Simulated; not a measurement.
# Hf (P6_3/mmc, 2 atoms in the cell): in-plane stress against strain, fitted and tested on a withheld row

System: Hf (P6_3/mmc, 2 atoms in the cell), 2 Hf in the cell. From the study “Hf (P6_3/mmc, 2 atoms in the cell) under biaxial strain in the (0001) plane, that of a and b”.

Method: DFT PBEsol, scalar-relativistic, plane waves, PAW; PAW set soft_1. Settings shared by all rows: cutoff 420 eV, 15×15×8 k-mesh. Spin-orbit coupling is left out, which can matter for the heavy elements here. The PAW files were made for PBE; the program adapts parts of them to the functional of the run, but their partial waves stay those of PBE, an approximation that was not tested in this session. Only the zone centre was solved, so an instability at another wavevector cannot show here.

Stress is positive in compression; energies are extrapolated to zero smearing, and E0 is that at rest; the edges not held and the atoms are relaxed in each cell; all runs use 15×15×8 k points and Methfessel-Paxton smearing of 0.2 eV.

Results; the value marked ? is withheld:

```csv
strain (%),in-plane stress (GPa)
-4,8.87
-3,6.72
-2,?
-1,2.17
0,0.00
1,-2.06
2,-4.01
3,-5.83
4,-7.50
```

Q: What in-plane stress should the row at strain = -2 % hold? Fit a suitable law to the other rows.

**Law.** Hooke's law makes the stress proportional to the strain at first, and higher-order elasticity bends the line, so a cubic is fitted; stress is positive in compression. In symbols, σ = c0 + c1 x + c2 x² + c3 x³, x in %, with in-plane stress in GPa.

**Fit.** Least squares on 8 rows gives c0 = 0.024021, c1 = -2.1329, c2 = 0.0427 and c3 = 0.0053083.

```
strain (%)  computed     fit  computed − fit
        -4      8.87   8.899          -0.029
        -3      6.72   6.664           0.056
        -1      2.17   2.194          -0.024
         0      0.00   0.024          -0.024
         1     -2.06  -2.061           0.001
         2     -4.01  -4.029           0.019
         3     -5.83  -5.847           0.017
         4     -7.50  -7.485          -0.015
```

The slope at zero strain gives a biaxial modulus of −100 c1 = 213 GPa in the (0001) plane, that of a and b.

**Prediction.** At strain = -2 % the law predicts 4.418 GPa. The computed value is 4.44 GPa, 0.022 above the prediction (0.5 % of it). The row lies between fitted rows, so this is an interpolation. The miss is smaller than the rms residual of the fit, 0.028.

Measured cost of this study's runs, whether or not they are used above (PBEsol, Hf, 2 atoms, k-mesh 15×15×8, cutoff 420 eV), all on 4 threads of Intel Xeon at 2.50GHz (Skylake/Cascade Lake), shared host:

| run | runs | wall time |
| --- | --- | --- |
| cell relaxation | 10 | 27 to 44 s each |
| DFPT phonons | 9 | 67 s to 1.7 min each |

[Logs are printed without paths, hosts, clocks, repeated set-up lines and the standing remarks that a program may print on its own settings, such as how far it seeks lower states.]

[Hosts, paths, dates, database ids (printed as entryN), source tags and the programs' standing remarks are cut or masked in the printed files.]
